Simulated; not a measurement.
**TiSe2: optical spectrum from first principles**

What colour and refractive index does TiSe2 have at this level of theory? The cell comes from an older database entry, whose edges can differ from later determinations, mostly by under a per cent.

Calculated with an electronic-structure code; DFT, PBE, plane-wave PAW, default files, scalar-relativistic, independent-particle optical response without local fields.

**1. The structure**

Symmetry: P-3m1, No. 164, trigonal system. The conventional cell has a = 3.536 Å, b = 3.536 Å, c = 6.004 Å, α = 90.00°, β = 90.00°, γ = 120.00°. Nearest to Se lie 3 Ti at 2.55 Å. Ti has 6 Se at 2.55 Å nearest. Farther neighbours and most contacts between anions are not listed.

Structure file:

```cif
data_structure
_symmetry_space_group_name_H-M 'P 1'
_symmetry_Int_Tables_number 1
_cell_length_a 3.5360
_cell_length_b 3.5360
_cell_length_c 6.0040
_cell_angle_alpha 90.000
_cell_angle_beta 90.000
_cell_angle_gamma 120.000
_cell_volume 65.01
loop_
_atom_site_label
_atom_site_type_symbol
_atom_site_fract_x
_atom_site_fract_y
_atom_site_fract_z
_atom_site_occupancy
Se1 Se 0.66667 0.33333 0.74480 1
Se2 Se 0.33333 0.66667 0.25520 1
Ti3 Ti 0.00000 0.00000 0.00000 1
```

**2. Ground state and bands**

The self-consistent density comes first; it also tells whether there is a gap, which decides the occupations and the need for a Drude term.

This step: DFT, PBE, plane-wave PAW, default files, scalar-relativistic, ground state.

Contents of input.yaml:

```yaml
crystal:
  lattice:
    - [3.536, 0.0, 0.0]
    - [-1.768, 3.0622658278, 0.0]
    - [0.0, 0.0, 6.004]
  atoms:
    - { symbol: Se, position: [0.6666666667, 0.3333333333, 0.7448] }
    - { symbol: Se, position: [0.3333333333, 0.6666666667, 0.2552] }
    - { symbol: Ti, position: [0.0, 0.0, 0.0] }
kpoints:
  mp_grid: { grid: [7, 7, 4] }
  band_path:
    path:
      - [[0.0, 0.0, 0.0], [0.5, 0.0, 0.0], [0.33333333, 0.33333333, 0.0], [0.0, 0.0, 0.0], [0.0, 0.0, 0.5], [0.5, 0.0, 0.5], [0.33333333, 0.33333333, 0.5], [0.0, 0.0, 0.5]]
      - [[0.5, 0.0, 0.5], [0.5, 0.0, 0.0]]
      - [[0.33333333, 0.33333333, 0.0], [0.33333333, 0.33333333, 0.5]]
    npoints: 6
scf:
  occupations: { method: fermi_dirac, width: 0.05 }
  n_extra_bands: 7
hamiltonian:
  xc: pbe
  pseudopotentials: { kind: paw }
output:
  forces: true
  stress: true
  populations: true
  write_bands: true
  write_density: true
  write_potential: true
  elf: true
  volumetric_format: npy
```

Launch:

```bash
$ dft run input.yaml --threads 4 --pin off --max-ram 8192MiB --backend cpu --events-out ev --progress --plain --runs-dir out
```

Numbers of over 12 decimals in the logs are rounded to 6 here.

The program printed:

```text
scf.n_extra_bands = 7 over 22 filled bands (N_el = 44.0): the run solves 29 bands
Engine: dft, x86_64-unknown-linux-gnu
Pseudopotentials: kind: paw
Pseudopotential: Se, paw, valence charge 16, recommended cutoff 420 eV (normal), Se.paw
Pseudopotential: Ti, paw, valence charge 12, recommended cutoff 420 eV (normal), Ti.paw
Functional definition: PBE
  parameter kappa = 0.804
  parameter beta = 0.066725
  exchange = pbe_x(kappa = kappa, mu = beta*pi^2/3)
  correlation = pbe_c(beta = beta)
Crystal: 3 atoms, lattice volume = 65.012 Å³
Basis set: ecut = 420 eV, 1287 PW (Γ), exchange–correlation on 48×48×90 points (8 copies of the dense FFT grid, shifted against one another)
Bands: 29, of which v1, the nominal top of the filled ones, is band 22 counted from 1 (21 counted from 0)
Symmetry: 12 space group operations
Space group: P-3m1 (ITA 164), of the structure as read, at distance tolerance 4.0e-5 Å
k-points: 28 of 196
Non-local potential: Se, projectors of the file, l = 0: 2, l = 1: 2, l = 2: 3, l = 3: 1
Non-local potential: Ti, projectors of the file, l = 0: 3, l = 1: 2, l = 2: 3, l = 3: 1
PAW form: soft (Blöchl's): semilocal exchange-correlation on the pseudo side does not see the compensation charge
PAW one-centre angular grid: Se, 590 points (default); XC on 64 Gauss nodes
PAW one-centre angular grid: Ti, 590 points (default); XC on 64 Gauss nodes
Initial density: superposition of atomic densities (neutral atoms: chi_scale 0, normalization atom), corrected by the library's trained network
Initial wavefunctions: pseudopotential atomic-orbital guess
Functional: x = pbe(κ = 0.804, μ = 0.219515), c = pbe(β = 0.066725)
SCF iter   1: F=—  HF=-13441.172300 eV  |F-HF|=—  |Δ(HF+E_count)|=         —  Δρ=2.05e-3  dr2=5.37e-3  ethr=1.77e-3  ⟨swp⟩=5.9  Hψ=3408  notcnv=0  defer=2
preconditioner: auto → LDOS  [metal: Δε(μ)=0.119 eV  Ē_g=8.632 eV  σ=0.050 eV  W_gap=0.49  n_scr=22 (ndim 8)  ℏωp=18.4 eV  f_vac=0.032  D(μ)=1.08/eV (n_scr^D=2)  β→1.0]
SCF iter   2: F=—  HF=-13441.173248 eV  |F-HF|=—  |Δ(HF+E_count)|=   9.48e-4  Δρ=2.46e-3  dr2=8.72e-3  ethr=1.22e-5  ⟨swp⟩=2.0  Hψ=1196  notcnv=0  defer=19
SCF iter   3: F=—  HF=-13441.172415 eV  |F-HF|=—  |Δ(HF+E_count)|=   8.34e-4  Δρ=4.46e-4  dr2=2.28e-4  ethr=1.22e-5  ⟨swp⟩=2.0  Hψ=907  notcnv=0  defer=19
SCF iter   4: F=—  HF=-13441.172391 eV  |F-HF|=—  |Δ(HF+E_count)|=   2.32e-5  Δρ=2.68e-5  dr2=4.69e-7  ethr=5.19e-7  ⟨swp⟩=1.3  Hψ=798  notcnv=0  defer=19
SCF iter   5: F=—  HF=-13441.172394 eV  |F-HF|=—  |Δ(HF+E_count)|=   2.79e-6  Δρ=1.49e-5  dr2=2.03e-7  ethr=1.07e-9  ⟨swp⟩=2.1  Hψ=1409  notcnv=0  defer=19
SCF iter   6: F=-13441.172394 eV  HF=-13441.172394 eV  |F-HF|=2.40e-9  |Δ(HF+E_count)|=   7.13e-8  Δρ=2.62e-6  dr2=4.19e-9  ethr=2.27e-10  ⟨swp⟩=10.7  Hψ=5054  notcnv=0
SCF 1 converged in 6 iterations: F = -13441.172394 eV  dr2 = 4.19e-9
  greatest PAW one-centre occupation: 1.000 electrons in one spin orbital (limit 2), on the Se atom at site 1 (counted from 0), in its partial waves of l = 2
NSCF: frozen V_eff on 57 k-points
SCF converged after 6 iterations
Free energy (F): -13441.172394 eV
Harris-Foulkes:  -13441.172394 eV  (|F-HF|=2.40e-9)
Internal energy: -13441.163368 eV  (E = F + TS)
E sigma→0 (E₀):  -13441.167881 eV
Entropy (-TS):   -0.009026 eV (-3.009 meV/atom)
Fermi energy:    9.675886 eV
--- Per-component energies (eV) ---
  E_band       = -922.458037
  E_kinetic    = 509.518735
  E_local      = -5777.826034  (includes V_loc(G=0)·N_el)
  E_nonlocal   = -1185.005950
  E_hartree    = 2790.798273
  E_xc         = -307.004375
  E_vxc        = -319.792096  (∫ρ·V_xc dr)
  E_paw        = -4868.996123  (= ΣΔE_a)
  E_vpaw       = 269.051956  (= ΣTr[D̂ρ^β])
  E_aug_tail   = -0.001079  (compensation charges beyond the density's cutoff)
  E_ewald      = -4602.646816
  E_smearing   = -0.009026  (= −TS)
  E_closure    = 0.000000  (closes the sum)
  Σ components = -13441.172394   (vs F -13441.172394, Δ=0.00e0)
--- Forces (eV/Å), atoms counted from 1 ---
  atom   1  Se    -0.00000000     0.00000000    -0.08281049
  atom   2  Se     0.00000000    -0.00000000     0.08281049
  atom   3  Ti     0.00000000    -0.00000000     0.00000000
  max |Σ_I F_I| component: 1.39e-17 eV/Å
--- Stress (GPa, compression-positive) ---
        0.916780       0.000000      -0.000000
        0.000000       0.916780      -0.000000
       -0.000000      -0.000000       2.436861
  P = ⅓ Tr σ = 1.4235 GPa (14.235 kbar)
--- Band table (eV; the first three rows and the last of 28) ---
  k-point 0: bands = [... 18 lower, 7.3461, 9.8379, 10.1263, 10.1263, 10.1269, 10.1269, 10.3166, 12.9783, ... 3 higher]
  k-point 1: bands = [... 18 lower, 7.3733, 8.4861, 10.0112, 10.0112, 10.1223, 10.1223, 10.7706, 13.1412, ... 3 higher]
  k-point 2: bands = [... 18 lower, 7.4017, 7.4017, 9.9068, 9.9068, 10.1130, 10.1130, 10.8883, 13.3020, ... 3 higher]
  k-point 27: bands = [... 18 lower, 6.2985, 6.6754, 7.6119, 7.6205, 10.6522, 10.8288, 11.1359, 12.7118, ... 3 higher]
--- Löwdin populations: 3 sites ---
  site symbol       q [e]
     0     Se     16.2821
     1     Se     16.2821
     2     Ti     11.2870
  spilling = 0.003380 (of n_electrons = 44.000000)
```

Wall time 0.68 s (4 threads of AMD EPYC 9R45, shared host); peak memory 0.46 GiB; 2.1 s of CPU time.

In the SCF lines HF is the Harris–Foulkes energy and dr2 the Hartree energy of the density residual, in eV; the loop may stop once dr2 is under the threshold and the program's other checks hold. Hψ counts applications of the Hamiltonian.

Read-outs, printed or worked out from the files:

* free energy: -13441.1724 eV
* Fermi energy: 9.676 eV
* electrons: 44
* symmetry operations: 12
* pressure: 1.423 GPa
* volume: 65.01 Å³
* gap on the path: 0 eV

There are states at the Fermi level within the smearing, so the occupations stay smeared and the carriers get a Drude term. The cell is left with a pressure of 1.4 GPa and forces up to 0.08 eV/Å, as it stands unrelaxed at this level.

Electronic bands along the path, in eV, zero at the Fermi level; # counts the bands kept:

```
    point     #3     #4     #5     #6     #7    #8    #9   #10
        Γ  -2.33   0.16   0.45   0.45   0.45  0.45  0.64  3.30
  halfway  -2.81  -2.22  -1.01  -0.77   0.31  1.35  1.39  3.14
        M  -2.78  -2.72  -2.30  -1.41   0.09  1.34  1.73  3.19
  halfway  -2.83  -2.83  -2.56  -2.22   0.84  1.41  1.66  2.81
        K  -3.97  -2.59  -2.59  -2.40   1.09  1.62  1.62  2.57
  halfway  -3.19  -2.37  -1.84  -0.87   0.57  1.48  1.53  2.55
        Γ  -2.33   0.16   0.45   0.45   0.45  0.45  0.64  3.30
  halfway  -2.30  -1.19   0.34   0.34   0.45  0.45  1.09  3.46
        A  -2.27  -2.27   0.23   0.23   0.44  0.44  1.21  3.63
  halfway  -2.50  -2.25  -1.42  -0.96   0.33  1.45  1.76  2.58
        L  -2.72  -2.51  -1.23  -1.01  -0.17  1.34  1.70  3.08
  halfway  -2.85  -2.80  -2.06  -1.62   0.51  1.39  1.54  2.87
        H  -3.82  -3.15  -2.10  -2.10   1.10  1.25  1.25  3.39
  halfway  -2.54  -2.13  -1.89  -1.39   0.77  1.11  1.84  2.73
        A  -2.27  -2.27   0.23   0.23   0.44  0.44  1.21  3.63
jump to L  -2.72  -2.51  -1.23  -1.01  -0.17  1.34  1.70  3.08
  halfway  -2.83  -2.42  -1.88  -1.20   0.01  1.34  1.72  3.35
        M  -2.78  -2.72  -2.30  -1.41   0.09  1.34  1.73  3.19
jump to K  -3.97  -2.59  -2.59  -2.40   1.09  1.62  1.62  2.57
  halfway  -4.13  -2.72  -2.33  -2.33   1.10  1.41  1.41  2.97
        H  -3.82  -3.15  -2.10  -2.10   1.10  1.25  1.25  3.39
```

Valence density in the ac plane at fractional y = 0.000, with atoms of Ti within 0.2 Å of it. It is the smooth field of the valence electrons, not physical close to the nuclei.

Ten steps, logarithmic in the rise over the least value, from '0' (0.02 × 1e0 e/Å³) to '9' (9.92 × 1e0 e/Å³), each cell a mean:
```
99852211123689
88642222222468
65432222222345
22222333332222
11222333332211
11122333332211
01112233322111
00112222221100
00011122211000
00000111110000
00000001000000
00000000000000
00000111110000
00001112111000
00011222221100
01112233322110
11122333332211
11122333332211
22222333332222
44322222222234
87632222222467
99752222223589
99852211123689
```
Atoms in or near the plane, at fractional coordinates: Ti at (0.00, 0.00).

ELF in the ac plane at fractional y = 0.000, with atoms of Ti within 0.2 Å of it. It is the smooth field of the valence electrons, not physical close to the nuclei.

Ten even steps from '0' (0.01) to '9' (0.74), each cell a mean:
```
26841234311585
78732466531478
54324788863235
01147999996310
01268999998521
11369999998531
11368999998521
01247899986421
00135788864210
00012344432100
00000111110000
00000011100000
00011233321000
00124677764200
00247899986310
11358999997521
11368999998531
01368999998521
00147999997310
33225889874223
77622467642367
36841244321586
03851123211672
```
Atoms in or near the plane, at fractional coordinates: Ti at (0.00, 0.00).

(Part 1 of 2 ends here.)

[Logs are printed without paths, hosts, clocks, repeated set-up lines and the standing remarks that a program may print on its own settings, such as how far it seeks lower states.]

[Hosts, paths, dates, database ids (printed as entryN), source tags and the programs' standing remarks are cut or masked in the printed files.]
